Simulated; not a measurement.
## C (Diamond) under uniaxial strain along [110]

How do the gap, the valleys and the masses of C (Diamond) change under stress along [110]? The cell was relaxed beforehand at this level; its volume lies 0.5 % under that of the starting entry.

Method: DFT r2SCAN, scalar-relativistic, plane waves, PAW; PAW set soft_1.

## Step 1: The structure

The structure is cubic, space group Fd-3m (No. 227). The conventional cell has a = 3.560 Å, b = 3.560 Å, c = 3.560 Å, α = 90.00°, β = 90.00°, γ = 90.00°. C has 4 C at 1.54 Å nearest.

## Step 2: Tighter thresholds

The runs that follow take small differences, which need a base closer to rest than an ordinary relaxation gives.

Input file input.yaml:

```yaml
crystal:
  lattice:
    - [0.0, 1.7801444818, 1.7801444818]
    - [1.7801444818, 0.0, 1.7801444818]
    - [1.7801444818, 1.7801444818, 0.0]
  atoms:
    - { symbol: C, position: [0.5, 0.5, 0.5] }
    - { symbol: C, position: [0.75, 0.75, 0.75] }
kpoints:
  mp_grid: { grid: [8, 8, 8] }
hamiltonian:
  xc: r2scan
  pseudopotentials: { kind: paw, paw: { folder: soft_1 } }
scf:
  occupations: { method: fixed }
output:
  forces: true
  stress: true
  eigenvalues: true
relax:
  adjacent_minimum: "off"
  f_tol: 0.001
  max_steps: 60
  cell: { stress_tol: 0.01 }
```

The run is started by

```
> dft run input.yaml --threads 4 --pin off --max-ram 9216MiB --backend cpu --events-out ev --progress --plain --runs-dir out
```

Numbers of over 12 decimals in the logs are rounded to 6 here.

The log of the run:

```text
Engine: dft, x86_64-unknown-linux-gnu
Pseudopotentials: kind: paw
Pseudopotential: C, paw, valence charge 4, recommended cutoff 500 eV (meta_gga), soft_1/C.paw
Functional definition: r2SCAN
  parameter k0 = 0.174
  parameter k1 = 0.065
  parameter a1 = 4.9479
  exchange = r2scan_x(k0 = k0, k1 = k1, a1 = a1)
  correlation = r2scan_c
Crystal: 2 atoms, lattice volume = 11.282 Å³
[...]
--- Relaxed structure (1 steps of the walk, 1 accepted, 1 SCFs on fresh bases) ---
  F+E_penalty+E_count = -503.10610069 eV   max|allowed force component| = 3.701e-17 eV/Å   (the final SCF, on the basis selected at the relaxed cell)
  cell:  # Å, volume = 11.2823 Å³
    - [0.0, 1.7801444818, 1.7801444818]
    - [1.7801444818, 0.0, 1.7801444818]
    - [1.7801444818, 1.7801444818, 0.0]
  atoms:
    - { symbol: C, position: [0.5, 0.5, 0.5] }
    - { symbol: C, position: [0.75, 0.75, 0.75] }
[key lines of the parts left out:]
SCF converged after 4 iterations
Free energy (F): -503.106101 eV
Fermi energy:    13.418162 eV
P = ⅓ Tr σ = 0.0031 GPa (0.031 kbar)
```

It took 1 s on 4 threads of Intel Xeon at 2.70GHz, shared host; peak memory 0.31 GiB; 2.2 s of CPU time.

Little changed from the start: no atom moved by 0.005 Å and no cell edge by 0.1 %.

A gap read on the k-mesh alone can miss the band edges.

This step gave:

- free energy: -503.1061 eV
- pressure: 0.003071 GPa
- energy per atom: -251.5531 eV
- volume per atom: 5.641 Å³/atom
- VBM k: 0, 0, 0
- CBM k: 0, 0.375, 0.375
- gap on the ground-state mesh: 4.365 eV
- direct gap on the ground-state mesh: 5.893 eV

## Step 3: Cell, strain +0 %

A single point: the atoms stay put, and the electrons are solved self-consistently.

The unstrained member of the series.

input.yaml, the sections that differ from step 2:

```yaml
scf:
  occupations: { method: gaussian, width: 0.02 }
# crystal, kpoints, hamiltonian, output: as in step 2
# relax: removed
```

The log of the run:

```text
[...]
Crystal: 2 atoms, lattice volume = 11.282 Å³
Basis set: ecut = 500 eV, 283 PW (Γ), exchange–correlation on 80×80×80 points (64 copies of the dense FFT grid, shifted against one another)
Bands: 8, of which v1, the nominal top of the filled ones, is band 4 counted from 1 (3 counted from 0)
Symmetry: 48 space group operations
[...]
k-points: 29 of 512
[...]
Free energy (F): -503.106101 eV
[...]
Internal energy: -503.106101 eV  (E = F + TS)
E sigma→0 (E₀):  -503.106101 eV
Fermi energy:    15.600762 eV
[...]
--- Stress (GPa, compression-positive) ---
        0.003094       0.000000       0.000000
        0.000000       0.003094      -0.000000
       -0.000000       0.000000       0.003094
  P = ⅓ Tr σ = 0.0031 GPa (0.031 kbar)
--- Band table (eV; the first three rows and the last of 29) ---
[...]
[key lines of the parts left out:]
SCF converged after 6 iterations
```

The job ended after 0.65 s (4 threads; peak memory 0.3 GiB; 1.3 s of CPU time).

The pressure is 0.00 GPa.

The run ends at a pressure of 0.00 GPa.

## Step 4: Band edges, strain +0 %

The curvature is taken from levels at small steps around each extremum, in 13 directions and at two step lengths.

input.yaml, the sections that differ from step 3:

```yaml
scf:
  occupations: { method: gaussian, width: 0.01 }
  n_extra_bands: 8
output:
  eigenvalues: true
  eigenstates:
    kpoints:
      - [0.0, 0.361855118, 0.361855118]
      - [0.0, 0.364121669, 0.364121669]
      - [0.00226655, 0.361855118, 0.364121669]
      - [0.00226655, 0.364121669, 0.361855118]
      - [0.001602693, 0.363457812, 0.365060505]
      - [-0.001602693, 0.363457812, 0.361855118]
      - [0.001602693, 0.365060505, 0.363457812]
      - [-0.001602693, 0.361855118, 0.363457812]
      [... 98 more points cut here ...]
checkpoint:
  read: start.run
  write: ck
  compress: false
  write_wavefunctions: false
  write_every: 100000
# crystal, kpoints, hamiltonian: as in step 3
```

The log of the run:

```text
[...]
Crystal: 2 atoms, lattice volume = 11.282 Å³
Basis set: ecut = 500 eV, 283 PW (Γ), exchange–correlation on 80×80×80 points (64 copies of the dense FFT grid, shifted against one another)
Bands: 12, of which v1, the nominal top of the filled ones, is band 4 counted from 1 (3 counted from 0)
Symmetry: 48 space group operations
[...]
k-points: 29 of 512
[...]
Fermi energy:    15.600783 eV
[...]
--- Band table (eV; the first three rows and the last of 29) ---
  k-point 0: bands = [-9.3372, 13.4182, 13.4182, 13.4182, 19.3114, 19.3114, 19.3114, 27.2753, ... 4 higher]
  k-point 1: bands = [-8.8844, 10.8322, 12.7210, 12.7210, 20.2291, 20.2291, 20.6755, 27.7325, ... 4 higher]
  k-point 2: bands = [-7.5407, 6.3991, 11.5549, 11.5549, 21.6578, 21.6578, 21.9517, 28.8934, ... 4 higher]
  k-point 28: bands = [0.5861, 0.5861, 4.6698, 4.6698, 24.7117, 24.7117, 26.3916, 26.3916, ... 4 higher]
[key lines of the parts left out:]
SCF converged after 2 iterations
Free energy (F): -503.106101 eV
```

Elapsed: 0.83 s, on 4 threads; peak memory 0.28 GiB.

Principal masses from central differences at 0.008 and 0.03 1/Å; none where several bands meet, where no mass tensor could be fitted or where the gap at the point is too small for a parabola. Band extrema:

```tsv
band	point	k1	k2	k3	valleys in the zone	degeneracy	E - E_VBM (eV)	direct gap there (eV)	m1 (m_e)	m2 (m_e)	m3 (m_e)	DOS mass of one valley (m_e)	conductivity mass (m_e)	non-parabolicity (1/eV)
conduction	Γ-X	0	0.3619	0.3619	6	1	4.36	10.32	0.275	0.275	1.56	0.491	0.379	-
valence	Γ	0	0	0	1	3	0	5.893	-	-	-	-	-	-
```

The gap is 4.360 eV.

## Step 5: Cell, strain -0.5 %

The strain along the axis is imposed. The two axes across it are adjusted in a few runs until their stresses vanish, with the ions relaxed where symmetry leaves them free; the last run is shown.

input.yaml, the sections that differ from step 4:

```yaml
crystal:
  lattice:
    - [-0.004512432, 1.7757561914, 1.7811015171]
    - [1.7757561914, -0.004512432, 1.7811015171]
    - [1.7712437594, 1.7712437594, 0.0]
  atoms:
    - { symbol: C, position: [0.5, 0.5, 0.5] }
    - { symbol: C, position: [0.75, 0.75, 0.75] }
scf:
  occupations: { method: gaussian, width: 0.02 }
output:
  forces: true
  stress: true
  eigenvalues: true
relax:
  adjacent_minimum: "off"
  f_tol: 0.001
  max_steps: 60
# kpoints, hamiltonian: as in step 4
# checkpoint: removed
```

The log of the run:

```text
[...]
0.000000      -0.000000       0.000081
  P = ⅓ Tr σ = 2.0121 GPa (20.121 kbar)
--- Band table (eV; the first three rows and the last of 95) ---
[...]
--- Relaxed structure (4 steps of the walk, 4 accepted, 0 SCFs on fresh bases) ---
  F+E_penalty+E_count = -503.10504149 eV   max|allowed force component| = 2.793e-5 eV/Å
  atoms:
    - { symbol: C, position: [0.499957, 0.499957, 0.500043] }
    - { symbol: C, position: [0.750043, 0.750043, 0.749957] }
[key lines of the parts left out:]
SCF converged after 2 iterations
Free energy (F): -503.105041 eV
Fermi energy:    15.684643 eV
```

Elapsed: 2.4 s, on 4 threads; peak memory 0.34 GiB; 6.7 s of CPU time.

No atom moved by 0.005 Å in the relaxation.

With a free strain of +0.01 % and +0.05 %, built into this cell, the stress on the free axes is gone.

## Step 6: Band edges, strain -0.5 %

Input file input.yaml:

```yaml
crystal:
  lattice:
    - [-0.004512432, 1.7757561914, 1.7811015171]
    - [1.7757561914, -0.004512432, 1.7811015171]
    - [1.7712437594, 1.7712437594, 0.0]
  atoms:
    - { symbol: C, position: [0.4999574913, 0.4999574913, 0.5000425087] }
    - { symbol: C, position: [0.7500425087, 0.7500425087, 0.7499574913] }
kpoints:
  mp_grid: { grid: [8, 8, 8] }
hamiltonian:
  xc: r2scan
  pseudopotentials: { kind: paw, paw: { folder: soft_1 } }
scf:
  occupations: { method: gaussian, width: 0.01 }
  n_extra_bands: 8
output:
  eigenvalues: true
  eigenstates:
    kpoints:
      - [0.000549452, 0.361704646, 0.362254098]
      - [0.000543706, 0.363965609, 0.364509315]
      - [0.002810415, 0.361698901, 0.364509315]
      - [0.00281722, 0.363972415, 0.362254098]
      - [0.002144131, 0.363299326, 0.365443457]
      - [-0.001053353, 0.363307451, 0.362254098]
      - [0.002148944, 0.364906943, 0.363848777]
      - [-0.001058166, 0.361699834, 0.363848777]
      [... 151 more points cut here ...]
checkpoint:
  read: start.run
  write: ck
  compress: false
  write_wavefunctions: false
  write_every: 100000
```

The log of the run:

```text
[...]
Crystal: 2 atoms, lattice volume = 11.233 Å³
Basis set: ecut = 500 eV, 283 PW (Γ), exchange–correlation on 80×80×80 points (64 copies of the dense FFT grid, shifted against one another)
Bands: 12, of which v1, the nominal top of the filled ones, is band 4 counted from 1 (3 counted from 0)
Symmetry: 8 space group operations
[...]
k-points: 95 of 512
[...]
Fermi energy:    15.684691 eV
[...]
--- Band table (eV; the first three rows and the last of 95) ---
  k-point 0: bands = [-9.3181, 13.4660, 13.5089, 13.5205, 19.3153, 19.4297, 19.4668, 27.4626, ... 4 higher]
  k-point 1: bands = [-8.8622, 10.9280, 12.7745, 12.8024, 20.2514, 20.3675, 20.7850, 27.9190, ... 4 higher]
  k-point 2: bands = [-7.5092, 6.4860, 11.5876, 11.6304, 21.7061, 21.7946, 22.0364, 29.0613, ... 4 higher]
  k-point 94: bands = [-0.2106, -0.1512, 6.7620, 6.8719, 18.4848, 18.6980, 31.5249, 31.5439, ... 4 higher]
[key lines of the parts left out:]
SCF converged after 2 iterations
Free energy (F): -503.105041 eV
```

Wall time 1.1 s (4 threads); peak memory 0.3 GiB; 3 s of CPU time.

Principal masses from central differences at 0.008 and 0.03 1/Å; none where several bands meet, where no mass tensor could be fitted or where the gap at the point is too small for a parabola; none for the valence maximum, since another band lies close below it and the curvature changes within a few kT or between the two step lengths. Band extrema:

```tsv
band	point	k1	k2	k3	valleys in the zone	degeneracy	E - E_VBM (eV)	direct gap there (eV)	m1 (m_e)	m2 (m_e)	m3 (m_e)	DOS mass of one valley (m_e)	conductivity mass (m_e)	non-parabolicity (1/eV)
conduction	Γ-X	5.00e-4	0.3617	0.3623	4	1	4.323	10.34	0.275	0.275	1.56	0.491	0.379	-
conduction	Γ-X	0.3615	0.3615	0	2	1	4.396	10.32	0.264	0.288	1.59	0.494	0.38	-
valence	Γ	0	0	0	1	1	0	5.795	-	-	-	-	-	-
```

The gap is 4.323 eV, -36 meV against the first member of the series.

## Step 7: Cell, strain +0.5 %

input.yaml, the sections that differ from step 6:

```yaml
crystal:
  lattice:
    - [0.004512432, 1.7845327722, 1.7791874465]
    - [1.7845327722, 0.004512432, 1.7791874465]
    - [1.7890452042, 1.7890452042, 0.0]
  atoms:
    - { symbol: C, position: [0.5, 0.5, 0.5] }
    - { symbol: C, position: [0.75, 0.75, 0.75] }
scf:
  occupations: { method: gaussian, width: 0.02 }
output:
  forces: true
  stress: true
  eigenvalues: true
relax:
  adjacent_minimum: "off"
  f_tol: 0.001
  max_steps: 60
# kpoints, hamiltonian: as in step 6
# checkpoint: removed
```

The log of the run:

```text
[...]
Crystal: 2 atoms, lattice volume = 11.332 Å³
Basis set: ecut = 500 eV, 283 PW (Γ), exchange–correlation on 80×80×80 points (64 copies of the dense FFT grid, shifted against one another)
Bands: 8, of which v1, the nominal top of the filled ones, is band 4 counted from 1 (3 counted from 0)
Symmetry: 8 space group operations
[...]
k-points: 95 of 512
[...]
-0.000000       0.000000       0.012728
  P = ⅓ Tr σ = -1.9411 GPa (-19.411 kbar)
--- Band table (eV; the first three rows and the last of 95) ---
[...]
--- Relaxed structure (3 steps of the walk, 3 accepted, 0 SCFs on fresh bases) ---
  F+E_penalty+E_count = -503.10506883 eV   max|allowed force component| = 2.079e-5 eV/Å
  atoms:
    - { symbol: C, position: [0.500036, 0.500036, 0.499964] }
    - { symbol: C, position: [0.749964, 0.749964, 0.750036] }
[key lines of the parts left out:]
SCF converged after 2 iterations
Free energy (F): -503.105069 eV
Fermi energy:    15.504926 eV
```

The job ended after 2.8 s (4 threads; peak memory 0.34 GiB; 7.8 s of CPU time).

Hardly anything moved in the relaxation; the energy changed by under 0.2 meV an atom.

With a free strain of -0.01 % and -0.05 %, built into this cell, the stress on the free axes is gone.

## Step 8: Band edges, strain +0.5 %

Input file input.yaml:

```yaml
crystal:
  lattice:
    - [0.004512432, 1.7845327722, 1.7791874465]
    - [1.7845327722, 0.004512432, 1.7791874465]
    - [1.7890452042, 1.7890452042, 0.0]
  atoms:
    - { symbol: C, position: [0.5000356899, 0.5000356899, 0.4999643101] }
    - { symbol: C, position: [0.7499643101, 0.7499643101, 0.7500356899] }
kpoints:
  mp_grid: { grid: [8, 8, 8] }
hamiltonian:
  xc: r2scan
  pseudopotentials: { kind: paw, paw: { folder: soft_1 } }
scf:
  occupations: { method: gaussian, width: 0.01 }
  n_extra_bands: 8
output:
  eigenvalues: true
  eigenstates:
    kpoints:
      - [-0.000551931, 0.360992151, 0.36044022]
      - [-0.000546186, 0.363264289, 0.362718103]
      - [0.001720207, 0.360997897, 0.362718103]
      - [0.001713401, 0.363257483, 0.36044022]
      - [0.001058776, 0.362602858, 0.363661633]
      - [-0.002154512, 0.362594733, 0.36044022]
      - [0.001053963, 0.364200627, 0.362050927]
      - [-0.0021497, 0.360996964, 0.362050927]
      [... 151 more points cut here ...]
checkpoint:
  read: start.run
  write: ck
  compress: false
  write_wavefunctions: false
  write_every: 100000
```

The log of the run:

```text
[...]
Crystal: 2 atoms, lattice volume = 11.332 Å³
Basis set: ecut = 500 eV, 283 PW (Γ), exchange–correlation on 80×80×80 points (64 copies of the dense FFT grid, shifted against one another)
Bands: 12, of which v1, the nominal top of the filled ones, is band 4 counted from 1 (3 counted from 0)
Symmetry: 8 space group operations
[...]
k-points: 95 of 512
[...]
Fermi energy:    15.504950 eV
[...]
--- Band table (eV; the first three rows and the last of 95) ---
  k-point 0: bands = [-9.3562, 13.3190, 13.3268, 13.3696, 19.1577, 19.1912, 19.3082, 27.0931, ... 4 higher]
  k-point 1: bands = [-8.9064, 10.7380, 12.6390, 12.6681, 20.0894, 20.2079, 20.5674, 27.5503, ... 4 higher]
  k-point 2: bands = [-7.5721, 6.3137, 11.4794, 11.5229, 21.5191, 21.6107, 21.8680, 28.7271, ... 4 higher]
  k-point 94: bands = [-0.2428, -0.1827, 6.5973, 6.7042, 18.2086, 18.4174, 31.2476, 31.2658, ... 4 higher]
[key lines of the parts left out:]
SCF converged after 2 iterations
Free energy (F): -503.105069 eV
```

Elapsed: 1.1 s, on 4 threads; peak memory 0.3 GiB; 3.1 s of CPU time.

Principal masses from central differences at 0.008 and 0.03 1/Å; none where several bands meet, where no mass tensor could be fitted or where the gap at the point is too small for a parabola. Band extrema:

```tsv
band	point	k1	k2	k3	valleys in the zone	degeneracy	E - E_VBM (eV)	direct gap there (eV)	m1 (m_e)	m2 (m_e)	m3 (m_e)	DOS mass of one valley (m_e)	conductivity mass (m_e)	non-parabolicity (1/eV)
conduction	Γ-X	-6.00e-4	0.361	0.3604	4	1	4.344	10.29	0.275	0.275	1.56	0.491	0.379	-
conduction	Γ-X	0.3622	0.3622	0	2	1	4.266	10.22	0.265	0.287	1.57	0.492	0.38	-
valence	Γ	0	0	0	1	1	0	5.788	0.269	0.283	0.478	0.331	0.321	-
```

The gap is 4.266 eV, -94 meV against the first member of the series.

## Step 9: Cell, strain -1 %

input.yaml, the sections that differ from step 8:

```yaml
crystal:
  lattice:
    - [-0.009024864, 1.771367901, 1.7820585525]
    - [1.771367901, -0.009024864, 1.7820585525]
    - [1.762343037, 1.762343037, 0.0]
  atoms:
    - { symbol: C, position: [0.5, 0.5, 0.5] }
    - { symbol: C, position: [0.75, 0.75, 0.75] }
scf:
  occupations: { method: gaussian, width: 0.02 }
output:
  forces: true
  stress: true
  eigenvalues: true
relax:
  adjacent_minimum: "off"
  f_tol: 0.001
  max_steps: 60
# kpoints, hamiltonian: as in step 8
# checkpoint: removed
```

The log of the run:

```text
[...]
Crystal: 2 atoms, lattice volume = 11.183 Å³
Basis set: ecut = 500 eV, 283 PW (Γ), exchange–correlation on 80×80×80 points (64 copies of the dense FFT grid, shifted against one another)
Bands: 8, of which v1, the nominal top of the filled ones, is band 4 counted from 1 (3 counted from 0)
Symmetry: 8 space group operations
[...]
k-points: 95 of 512
[...]
0.000000      -0.000000       0.002325
  P = ⅓ Tr σ = 4.0862 GPa (40.862 kbar)
--- Band table (eV; the first three rows and the last of 95) ---
[...]
--- Relaxed structure (4 steps of the walk, 4 accepted, 0 SCFs on fresh bases) ---
  F+E_penalty+E_count = -503.10182367 eV   max|allowed force component| = 6.919e-5 eV/Å
  atoms:
    - { symbol: C, position: [0.499908, 0.499908, 0.500092] }
    - { symbol: C, position: [0.750092, 0.750092, 0.749908] }
[key lines of the parts left out:]
SCF converged after 2 iterations
Free energy (F): -503.101824 eV
Fermi energy:    15.770707 eV
```

The job ended after 2.8 s (4 threads; peak memory 0.34 GiB; 7.8 s of CPU time).

Hardly anything moved in the relaxation; the energy changed by under 0.2 meV an atom.

With a free strain of +0.01 % and +0.11 %, built into this cell, the stress on the free axes is gone.

(Continued in part 2 of 3.)

[Launcher and loader lines and one remark on files are left out of these logs.]

[Logs are printed without paths, hosts, clocks, repeated set-up lines and the standing remarks that a program may print on its own settings, such as how far it seeks lower states.]

[Hosts, paths, dates, database ids (printed as entryN), source tags and the programs' standing remarks are cut or masked in the printed files.]
